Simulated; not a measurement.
# Cu2Se (Fm-3m): a soft mode frozen in, part 2 of 3

Which phase does Cu2Se (Fm-3m) fall into along its unstable mode, and how much energy does it gain?

DFT PBEsol, scalar-relativistic, plane waves, PAW; PAW set soft_1.

So far, highest frequency on the path or at a solved wavevector (cm⁻¹): step 2 (phonons on a q mesh) 202. Also lowest frequency on the path (cm⁻¹): step 2 -64.0.

### Step 3. The mode frozen in, largest atomic shift 0 Å

The mode followed lies at q = (0, -0.5, -0.5) with frequency 64.0i cm⁻¹ and is 2-fold degenerate, the softest among the wavevectors solved. At small amplitude the distorted cell has space group no. 11 by a symmetry search on the positions. The undistorted cell that holds it gives the zero of energy on the same k mesh.

System of this step: Cu2Se. The structure is cubic, space group Fm-3m (No. 225). Conventional cell: a = 5.718 Å, b = 5.718 Å, c = 5.718 Å, α = 90.00°, β = 90.00°, γ = 90.00°. Nearest to Cu lie 4 Se at 2.48 Å. Nearest to Se lie 8 Cu at 2.48 Å. Farther neighbours and most contacts between anions are not listed.

File input.yaml:

```yaml
crystal:
  lattice:
    - [0.0, -2.8591522412, -2.8591522412]
    - [0.0, 2.8591522412, -2.8591522412]
    - [5.7183044824, 0.0, 0.0]
  atoms:
    - { symbol: Cu, position: [0.0, 0.5, 0.25] }
    - { symbol: Cu, position: [0.5, 0.0, 0.75] }
    - { symbol: Cu, position: [0.0, 0.5, 0.75] }
    - { symbol: Cu, position: [0.5, 0.0, 0.25] }
    - { symbol: Se, position: [0.5, 0.5, 0.5] }
    - { symbol: Se, position: [0.0, 0.0, 0.0] }
kpoints:
  mp_grid: { grid: [10, 10, 6] }
hamiltonian:
  xc: pbesol
  pseudopotentials: { kind: paw, paw: { folder: soft_1 }, xc_functional: pbe }
scf:
  occupations: { method: methfessel_paxton, width: 0.2 }
output:
  forces: true
  stress: true
  eigenvalues: true
```

Started as:

```
$ dft run input.yaml --threads 4 --pin off --max-ram 10240MiB --backend cpu --events-out ev --progress --plain --runs-dir out
```

Numbers of over 12 decimals in the logs are rounded to 6 here.

The log of the run:

```text
[...]
Crystal: 6 atoms, lattice volume = 93.491 Å³
Basis set: ecut = 420 eV, 1875 PW (Γ), exchange–correlation on 60×60×80 points (8 copies of the dense FFT grid, shifted against one another)
Bands: 65, of which v1, the nominal top of the filled ones, is band 54 counted from 1 (53 counted from 0)
Symmetry: 32 space group operations
[...]
k-points: 84 of 600
[...]
k-point 0: bands = [... 50 lower, 11.3613, 12.1566, 13.3782, 13.3787, 13.3787, 14.6325, 14.6408, 16.3017, ... 7 higher]
  k-point 1: bands = [... 50 lower, 11.3733, 12.0523, 13.1119, 13.1119, 13.7223, 14.6769, 14.7383, 16.0098, ... 7 higher]
  k-point 2: bands = [... 50 lower, 11.4482, 11.8489, 12.5485, 12.5485, 14.4446, 14.8180, 14.9580, 15.4939, ... 7 higher]
  k-point 83: bands = [... 50 lower, 11.3756, 11.3756, 11.3756, 11.3756, 17.3271, 17.3271, 17.5411, 17.5411, ... 7 higher]
[key lines of the parts left out:]
SCF converged after 10 iterations
Free energy (F): -37203.351093 eV
Fermi energy:    13.370089 eV
P = ⅓ Tr σ = -0.0072 GPa (-0.072 kbar)
```

The job ended after 9.7 s (4 threads of Arm Neoverse V1, shared host; peak memory 0.68 GiB; 38 s of CPU time).

This step gave:

```
pressure                         : -0.007233 GPa
energy from the undistorted cell : 0 meV/atom
```

The run ends at a pressure of -0.01 GPa.

### Step 4. The mode frozen in, largest atomic shift 0.14 Å

The atoms are moved along the unstable eigenvector, the largest shift by 0.14 Å, with the cell fixed.

input.yaml, the sections that differ from step 3:

```yaml
crystal:
  lattice:
    - [0.0, -2.8591522412, -2.8591522412]
    - [0.0, 2.8591522412, -2.8591522412]
    - [5.7183044824, 0.0, 0.0]
  atoms:
    - { symbol: Cu, position: [0.0225786427, 0.526249154, 0.25] }
    - { symbol: Cu, position: [0.4774213573, -0.026249154, 0.75] }
    - { symbol: Cu, position: [0.0225786427, 0.526249154, 0.75] }
    - { symbol: Cu, position: [0.4774213573, -0.026249154, 0.25] }
    - { symbol: Se, position: [0.519726528, 0.4770666165, 0.5] }
    - { symbol: Se, position: [-0.019726528, 0.0229333835, 0.0] }
# kpoints, hamiltonian, scf, output: as in step 3
```

The log of the run:

```text
[...]
Crystal: 6 atoms, lattice volume = 93.491 Å³
Basis set: ecut = 420 eV, 1875 PW (Γ), exchange–correlation on 60×60×80 points (8 copies of the dense FFT grid, shifted against one another)
Bands: 65, of which v1, the nominal top of the filled ones, is band 54 counted from 1 (53 counted from 0)
Symmetry: 4 space group operations
[...]
k-points: 208 of 600
[...]
k-point 0: bands = [... 50 lower, 11.3334, 12.2385, 13.1738, 13.2846, 13.3060, 14.5601, 14.8626, 16.2323, ... 7 higher]
  k-point 1: bands = [... 50 lower, 11.3399, 12.0896, 12.9992, 13.0243, 13.6825, 14.6461, 14.7774, 16.0329, ... 7 higher]
  k-point 2: bands = [... 50 lower, 11.5255, 11.8584, 12.4637, 12.5568, 14.4153, 14.7892, 14.8724, 15.4706, ... 7 higher]
  k-point 207: bands = [... 50 lower, 11.3051, 11.3051, 11.3832, 11.3832, 16.7951, 16.7951, 17.5287, 17.5287, ... 7 higher]
[key lines of the parts left out:]
SCF converged after 10 iterations
Free energy (F): -37203.390294 eV
Fermi energy:    13.304522 eV
P = ⅓ Tr σ = -0.0131 GPa (-0.131 kbar)
```

The job ended after 25 s (4 threads; peak memory 1.1 GiB; 96 s of CPU time).

Numbers from this step:

- pressure: -0.01310 GPa
- gap on the k-mesh: 0.02146 eV
- energy from the undistorted cell: -6.587 meV/atom

The energy, extrapolated to zero smearing, is -6.59 meV/atom against the undistorted cell.

The run ends at a pressure of -0.01 GPa, with forces up to 0.12 eV/Å.

### Step 5. Energy along the mode, all amplitudes (two of the runs are shown above)

An imaginary frequency means negative curvature, so the energy should fall and then rise again as anharmonic terms take over.

Numbers from this step:

- depth at the lowest point sampled: 6.587 meV/atom
- largest atomic shift at that point: 0.14 Å

The energy from the parent by largest atomic shift:

```
largest atomic shift (Å)  energy from the parent (meV/atom)
                   0.000                                  0
                   0.040                             -0.748
                   0.080                              -2.77
                   0.140                              -6.59
                   0.220                              -5.20
                   0.320                               37.1
```

Displacement at unit largest shift by atom:

```
atom  x (Å)   y (Å)   z (Å)   size
 Cu1  0.000   0.075  -0.997  1.000
 Cu2  0.000  -0.075   0.997  1.000
 Cu3  0.000   0.075  -0.997  1.000
 Cu4  0.000  -0.075   0.997  1.000
 Se5  0.000  -0.871   0.065  0.873
 Se6  0.000   0.871  -0.065  0.873
```

The lowest of the steps tried is at 0.14 Å, 6.59 meV/atom below the parent; the bottom of the well need not coincide with a step.

### Step 6. Relaxation from the frozen mode

Starting from the lowest point found, all atoms and the cell are let go, so that strain and other modes of the same symmetry can join in.

input.yaml: that of step 4 with these lines changed.

```diff
@@ -23 +23,6 @@
   eigenvalues: true
+relax:
+  adjacent_minimum: "off"
+  f_tol: 0.002
+  max_steps: 120
+  cell: { stress_tol: 0.03 }
```

The log of the run:

```text
[...]
Crystal: 6 atoms, lattice volume = 93.491 Å³
Basis set: ecut = 420 eV, 1875 PW (Γ), exchange–correlation on 60×60×80 points (8 copies of the dense FFT grid, shifted against one another)
Bands: 65, of which v1, the nominal top of the filled ones, is band 54 counted from 1 (53 counted from 0)
Symmetry: 4 space group operations
[...]
k-points: 208 of 600
[...]
SCF iter   1: F=—  HF=-37203.979066 eV  |F-HF|=—  |Δ(HF+E_count)|=         —  Δρ=4.49e-2  dr2=1.96e0  ethr=3.10e-3  ⟨swp⟩=5.5  Hψ=41987  notcnv=0  defer=8
[...]
SCF iter  10: F=-37203.390294 eV  HF=-37203.390294 eV  |F-HF|=7.31e-9  |Δ(HF+E_count)|=   2.90e-9  S|Δr|=    0.00e0  Δρ=8.13e-6  dr2=4.93e-8  ethr=9.26e-11  ⟨swp⟩=9.3  Hψ=63224  notcnv=0
SCF 1 converged in 10 iterations: F = -37203.390294 eV  dr2 = 4.93e-8
[...]
relax step   1: F+E_penalty+E_count = -37203.39029412 eV  Δ(F+E_penalty+E_count) = +0.000e0 eV  max|allowed force component| = 1.185e-1 eV/Å  Δτ_max = 0.0000 Å  P = -0.013 GPa  Ω = 93.491 Å³  (10 SCF iters, dr2 threshold 1.00e-7 eV, accepted)
Crystal: 6 atoms, lattice volume = 93.360 Å³
Basis set: ecut = 420 eV, 1835 PW (Γ), exchange–correlation on 60×60×80 points (8 copies of the dense FFT grid, shifted against one another)
[...]
SCF iter   7: F=-37203.413372 eV  HF=-37203.413372 eV  |F-HF|=9.93e-8  |Δ(HF+E_count)|=   1.01e-7  S|Δr|=    0.00e0  Δρ=1.49e-5  dr2=2.42e-7  ethr=5.56e-10  ⟨swp⟩=5.2  Hψ=56467  notcnv=0
SCF 2 converged in 7 iterations: F = -37203.413372 eV  dr2 = 2.42e-7
relax step   2: F+E_penalty+E_count = -37203.41337237 eV  Δ(F+E_penalty+E_count) = -2.308e-2 eV  max|allowed force component| = 1.087e-1 eV/Å  Δτ_max = 0.0206 Å  P = -0.028 GPa  Ω = 93.360 Å³  energy of the carried Pulay correction = +9.841e-5 eV  (7 SCF iters, dr2 threshold 6.00e-7 eV, accepted)
Crystal: 6 atoms, lattice volume = 93.178 Å³
Basis set: ecut = 420 eV, 1827 PW (Γ), exchange–correlation on 60×60×80 points (8 copies of the dense FFT grid, shifted against one another)
[...]
SCF iter   7: F=-37203.440931 eV  HF=-37203.440931 eV  |F-HF|=7.52e-8  |Δ(HF+E_count)|=   3.05e-7  S|Δr|=    0.00e0  Δρ=1.78e-5  dr2=3.29e-7  ethr=5.56e-10  ⟨swp⟩=3.5  Hψ=58819  notcnv=0
SCF 3 converged in 7 iterations: F = -37203.440931 eV  dr2 = 3.29e-7
relax step   3: F+E_penalty+E_count = -37203.44093112 eV  Δ(F+E_penalty+E_count) = -2.756e-2 eV  max|allowed force component| = 1.010e-1 eV/Å  Δτ_max = 0.0239 Å  P = -0.037 GPa  Ω = 93.178 Å³  energy of the carried Pulay correction = +2.344e-4 eV  (7 SCF iters, dr2 threshold 6.00e-7 eV, accepted)
[... from here on, the SCF cycles and remarks between the steps are left out ...]
relax step   4: F+E_penalty+E_count = -37203.47054080 eV  Δ(F+E_penalty+E_count) = -2.961e-2 eV  max|allowed force component| = 1.217e-1 eV/Å  Δτ_max = 0.0262 Å  P = -0.033 GPa  Ω = 92.937 Å³  energy of the carried Pulay correction = +4.147e-4 eV  (7 SCF iters, dr2 threshold 6.00e-7 eV, accepted)
relax step   5: F+E_penalty+E_count = -37203.52842400 eV  Δ(F+E_penalty+E_count) = -5.788e-2 eV  max|allowed force component| = 2.151e-1 eV/Å  Δτ_max = 0.1351 Å  P = +0.449 GPa  Ω = 91.536 Å³  energy of the carried Pulay correction = +1.475e-3 eV  (9 SCF iters, dr2 threshold 6.00e-7 eV, accepted)
relax step   6: F+E_penalty+E_count = -37203.46496011 eV  Δ(F+E_penalty+E_count) = +6.346e-2 eV  max|allowed force component| = 1.330e-1 eV/Å  Δτ_max = 0.0750 Å  P = -0.964 GPa  Ω = 92.568 Å³  energy of the carried Pulay correction = +6.927e-4 eV  (9 SCF iters, dr2 threshold 6.00e-7 eV, rejected (line search))
relax step   7: F+E_penalty+E_count = -37203.54939564 eV  Δ(F+E_penalty+E_count) = -2.097e-2 eV  max|allowed force component| = 8.456e-2 eV/Å  Δτ_max = 0.0975 Å  P = -0.320 GPa  Ω = 92.398 Å³  energy of the carried Pulay correction = +8.209e-4 eV  (15 SCF iters, accepted)
relax step   8: F+E_penalty+E_count = -37203.57585601 eV  Δ(F+E_penalty+E_count) = -2.646e-2 eV  max|allowed force component| = 1.194e-1 eV/Å  Δτ_max = 0.0883 Å  P = +0.531 GPa  Ω = 92.139 Å³  energy of the carried Pulay correction = +1.017e-3 eV  (8 SCF iters, dr2 threshold 6.00e-7 eV, accepted)
relax step   9: F+E_penalty+E_count = -37203.59883541 eV  Δ(F+E_penalty+E_count) = -2.298e-2 eV  max|allowed force component| = 1.049e-1 eV/Å  Δτ_max = 0.0728 Å  P = +0.031 GPa  Ω = 92.732 Å³  energy of the carried Pulay correction = +5.692e-4 eV  (9 SCF iters, dr2 threshold 6.00e-7 eV, accepted)
relax step  10: F+E_penalty+E_count = -37203.60860425 eV  Δ(F+E_penalty+E_count) = -9.769e-3 eV  max|allowed force component| = 4.711e-3 eV/Å  Δτ_max = 0.0250 Å  P = -0.046 GPa  Ω = 92.619 Å³  energy of the carried Pulay correction = +6.540e-4 eV  (8 SCF iters, dr2 threshold 6.00e-7 eV, accepted)
relax step  11: F+E_penalty+E_count = -37203.60877068 eV  Δ(F+E_penalty+E_count) = -1.664e-4 eV  max|allowed force component| = 1.141e-2 eV/Å  Δτ_max = 0.0044 Å  P = +0.087 GPa  Ω = 92.492 Å³  energy of the carried Pulay correction = +7.499e-4 eV  (7 SCF iters, dr2 threshold 2.30e-8 eV, accepted)
relax step  12: F+E_penalty+E_count = -37203.60878034 eV  Δ(F+E_penalty+E_count) = -9.658e-6 eV  max|allowed force component| = 3.918e-4 eV/Å  Δτ_max = 0.0015 Å  P = +0.001 GPa  Ω = 92.558 Å³  energy of the carried Pulay correction = +7.003e-4 eV  (6 SCF iters, dr2 threshold 2.82e-8 eV, accepted)
relax step  13: F+E_penalty+E_count = -37203.60818692 eV  Δ(F+E_penalty+E_count) = +5.934e-4 eV  max|allowed force component| = 3.255e-4 eV/Å  Δτ_max = 0.0000 Å  P = -0.034 GPa  Ω = 92.558 Å³  stress off target by 4.65e-2 GPa  SCF on the basis re-selected at this cell (its energy is not comparable with the rows above)  (10 SCF iters)
relax step  14: F+E_penalty+E_count = -37203.60821908 eV  Δ(F+E_penalty+E_count) = -3.215e-5 eV  max|allowed force component| = 3.673e-4 eV/Å  Δτ_max = 0.0003 Å  P = +0.007 GPa  Ω = 92.517 Å³  energy of the carried Pulay correction = +2.638e-5 eV  (6 SCF iters, dr2 threshold 5.41e-9 eV, accepted)
[...]
SCF iter   7: F=-37203.608195 eV  HF=-37203.608195 eV  |F-HF|=1.46e-11  |Δ(HF+E_count)|=  1.46e-11  S|Δr|=    0.00e0  Δρ=7.67e-8  dr2=3.86e-12  ethr=1.00e-12  ⟨swp⟩=4.1  Hψ=60562  notcnv=0
SCF 15 converged in 7 iterations: F = -37203.608195 eV  dr2 = 3.86e-12
relax step  15: F+E_penalty+E_count = -37203.60819516 eV  Δ(F+E_penalty+E_count) = +2.392e-5 eV  max|allowed force component| = 3.646e-4 eV/Å  Δτ_max = 0.0000 Å  P = +0.007 GPa  Ω = 92.517 Å³  stress off target by 1.04e-2 GPa  SCF on the basis re-selected at this cell (its energy is not comparable with the rows above)  (7 SCF iters)
[...]
SCF converged after 7 iterations
[...]
Free energy (F): -37203.608195 eV
[...]
Internal energy: -37203.609506 eV  (E = F + TS)
E sigma→0 (E₀):  -37203.608523 eV
Entropy (-TS):   0.001311 eV (0.219 meV/atom)
Fermi energy:    13.313775 eV
[...]
--- Forces (eV/Å), atoms counted from 1 ---
  atom   1  Cu    -0.00007884     0.00006582    -0.00006093
  atom   2  Cu    -0.00007884    -0.00006582     0.00006093
  atom   3  Cu     0.00007884     0.00006582    -0.00006093
  atom   4  Cu     0.00007884    -0.00006582     0.00006093
  atom   5  Se     0.00000000     0.00036463    -0.00031617
  atom   6  Se     0.00000000    -0.00036463     0.00031617
  max |Σ_I F_I| component: 5.42e-20 eV/Å
--- Stress (GPa, compression-positive) ---
        0.004619       0.000000       0.000000
        0.000000       0.007782      -0.002218
        0.000000      -0.002218       0.008567
  P = ⅓ Tr σ = 0.0070 GPa (0.070 kbar)
--- Band table (eV; the first three rows and the last of 208) ---
  k-point 0: bands = [... 50 lower, 11.8426, 11.8457, 12.6388, 13.3711, 13.4126, 13.7526, 15.0585, 16.6666, ... 7 higher]
  k-point 1: bands = [... 50 lower, 11.7034, 11.9917, 12.3719, 13.0951, 13.8522, 13.9663, 14.9499, 15.9992, ... 7 higher]
  k-point 2: bands = [... 50 lower, 11.4862, 12.1497, 12.1752, 12.4943, 13.9446, 14.7126, 15.1558, 15.1654, ... 7 higher]
  k-point 207: bands = [... 50 lower, 11.1385, 11.1385, 11.3406, 11.3406, 16.4368, 16.4368, 18.3706, 18.3706, ... 7 higher]
--- Relaxed structure (13 steps of the walk, 12 accepted, 2 SCFs on fresh bases) ---
  F+E_penalty+E_count = -37203.60819516 eV   max|allowed force component| = 3.646e-4 eV/Å   (the final SCF, on the basis selected at the relaxed cell)
  cell:  # Å, volume = 92.5167 Å³
    - [0.0, -2.937150, -2.937101]
    - [0.0, 3.044908, -3.044860]
    - [5.172458, 0.0, 0.0]
  atoms:
    - { symbol: Cu, position: [-1.6734046092148347e-6, 0.587356, 0.255619] }
    - { symbol: Cu, position: [0.500002, -0.087356, 0.755619] }
    - { symbol: Cu, position: [-1.6734046092148347e-6, 0.587356, 0.744381] }
    - { symbol: Cu, position: [0.500002, -0.087356, 0.244381] }
    - { symbol: Se, position: [0.499999, 0.427985, 0.5] }
    - { symbol: Se, position: [1.128563051060183e-6, 0.072015, 0] }
```

The job ended after 6.7 min (4 threads; peak memory 1.1 GiB).

Relaxation path:

| step | energy less that of the first step (eV) | largest force component (eV/Å) | pressure (GPa) | volume (Å³) |
| --- | --- | --- | --- | --- |
| 1 | 0.0000 | 0.1185 | -0.01 | 93.49 |
| 2 | -0.0231 | 0.1087 | -0.03 | 93.36 |
| 3 | -0.0506 | 0.1010 | -0.04 | 93.18 |
| 4 | -0.0802 | 0.1217 | -0.03 | 92.94 |
| 5 | -0.1381 | 0.2151 | 0.45 | 91.54 |
| 6 | -0.0747 | 0.1330 | -0.96 | 92.57 |
| 7 | -0.1591 | 0.0846 | -0.32 | 92.40 |
| 8 | -0.1856 | 0.1194 | 0.53 | 92.14 |
| 9 | -0.2085 | 0.1049 | 0.03 | 92.73 |
| 10 | -0.2183 | 0.0047 | -0.05 | 92.62 |
| 11 | -0.2185 | 0.0114 | 0.09 | 92.49 |
| 12 | -0.2185 | 0.0004 | 0.00 | 92.56 |
| 13* | -0.2179 | 0.0003 | -0.03 | 92.56 |
| 14 | -0.2179 | 0.0004 | 0.01 | 92.52 |
| 15* | -0.2179 | 0.0004 | 0.01 | 92.52 |

Relaxation steps marked * repeat the geometry before them on a plane-wave basis chosen anew for their cell, so energy and pressure can jump there. Relaxation step 6 was tried and not accepted.

The run keeps the 4 symmetry operations that it works with, so distortions that break them were not tested.

| cell as run | before | after | change |
| --- | --- | --- | --- |
| a (Å) | 4.043 | 4.154 | +2.7 % |
| b (Å) | 4.043 | 4.306 | +6.5 % |
| c (Å) | 5.718 | 5.172 | -9.5 % |
| volume (Å³/atom) | 15.58 | 15.42 | -1.0 % |

The atoms that moved most (Å, as changes of fractional coordinates times the final cell):

| atom | dx | dy | dz | length |
| --- | --- | --- | --- | --- |
| Cu1 | 0.029 | 0.252 | -0.120 | 0.281 |
| Cu4 | -0.029 | -0.252 | 0.120 | 0.281 |
| Cu2 | 0.029 | -0.252 | 0.120 | 0.281 |
| Cu3 | -0.029 | 0.252 | -0.120 | 0.281 |
| Se6 | 0.000 | 0.092 | -0.207 | 0.227 |
| Se5 | 0.000 | -0.092 | 0.207 | 0.227 |

The relaxed structure:

```cif
data_structure
_symmetry_space_group_name_H-M 'P 1'
_symmetry_Int_Tables_number 1
_cell_length_a 4.1537
_cell_length_b 4.3061
_cell_length_c 5.1725
_cell_angle_alpha 90.000
_cell_angle_beta 90.000
_cell_angle_gamma 90.001
_cell_volume 92.52
loop_
_atom_site_label
_atom_site_type_symbol
_atom_site_fract_x
_atom_site_fract_y
_atom_site_fract_z
_atom_site_occupancy
Cu1 Cu 0.00000 0.58736 0.25562 1
Cu2 Cu 0.50000 0.91264 0.75562 1
Cu3 Cu 0.00000 0.58736 0.74438 1
Cu4 Cu 0.50000 0.91264 0.24438 1
Se5 Se 0.50000 0.42799 0.50000 1
Se6 Se 0.00000 0.07201 0.00000 1
```

Numbers from this step:

| Item | Value |
| --- | --- |
| pressure | 0.006990 GPa |
| volume per atom | 15.42 Å³ |
| gap on the k-mesh | 0 eV |

The distorted start has space group P2_1/m; the relaxation ends in Pmmn.

### Step 7. The new phase in its own primitive cell

The relaxed structure is symmetrised, reduced to its primitive cell and relaxed tightly, as its phonons need.

input.yaml, the sections that differ from step 6:

```yaml
crystal:
  lattice:
    - [4.1537224153, 0.0, 0.0]
    - [0.0, 5.1724580637, 0.0]
    - [0.0, 0.0, 4.3061165039]
  atoms:
    - { symbol: Cu, position: [0.5, 0.2556187516, 0.1626435265] }
    - { symbol: Cu, position: [0.0, 0.7556187516, 0.8373564735] }
    - { symbol: Cu, position: [0.5, 0.7443812484, 0.1626435265] }
    - { symbol: Cu, position: [0.0, 0.2443812484, 0.8373564735] }
    - { symbol: Se, position: [0.0, 0.5, 0.3220146505] }
    - { symbol: Se, position: [0.5, 0.0, 0.6779853495] }
kpoints:
  mp_grid: { grid: [8, 8, 8] }
relax:
  adjacent_minimum: "off"
  f_tol: 0.001
  max_steps: 60
  cell: { stress_tol: 0.01 }
# hamiltonian, scf, output: as in step 6
```

The log of the run:

```text
[...]
Crystal: 6 atoms, lattice volume = 92.517 Å³
Basis set: ecut = 420 eV, 1787 PW (Γ), exchange–correlation on 60×72×60 points (8 copies of the dense FFT grid, shifted against one another)
Bands: 65, of which v1, the nominal top of the filled ones, is band 54 counted from 1 (53 counted from 0)
Symmetry: 8 space group operations
[...]
k-points: 125 of 512
[...]
cell:  # Å, volume = 92.5269 Å³
    - [4.154480, 0, 0]
    - [0, 5.171211, 0]
    - [0, 0, 4.306843]
  atoms:
    - { symbol: Cu, position: [0.5, 0.255605, 0.162624] }
    - { symbol: Cu, position: [0, 0.755605, 0.837376] }
    - { symbol: Cu, position: [0.5, 0.744395, 0.162624] }
    - { symbol: Cu, position: [0, 0.244395, 0.837376] }
    - { symbol: Se, position: [0, 0.500000, 0.322082] }
    - { symbol: Se, position: [0.5, 0, 0.677918] }
[key lines of the parts left out:]
SCF converged after 7 iterations
Free energy (F): -37203.607230 eV
Fermi energy:    13.327388 eV
P = ⅓ Tr σ = -0.0007 GPa (-0.007 kbar)
```

It took 57 s on 4 threads; peak memory 0.84 GiB; 3.7 min of CPU time.

Little changed from the start: no atom moved by 0.005 Å and no cell edge by 0.1 %.

Numbers from this step:

```
pressure : -7.20e-4 GPa
```

The largest force component left is 0.19 meV/Å and the pressure is -0.001 GPa, within the tolerances set. The cell now holds 15.42 Å³/atom.

[end of part 2 of 3]

[Logs are printed without paths, hosts, clocks, repeated set-up lines and the standing remarks that a program may print on its own settings, such as how far it seeks lower states.]

[Hosts, paths, dates, database ids (printed as entryN), source tags and the programs' standing remarks are cut or masked in the printed files.]
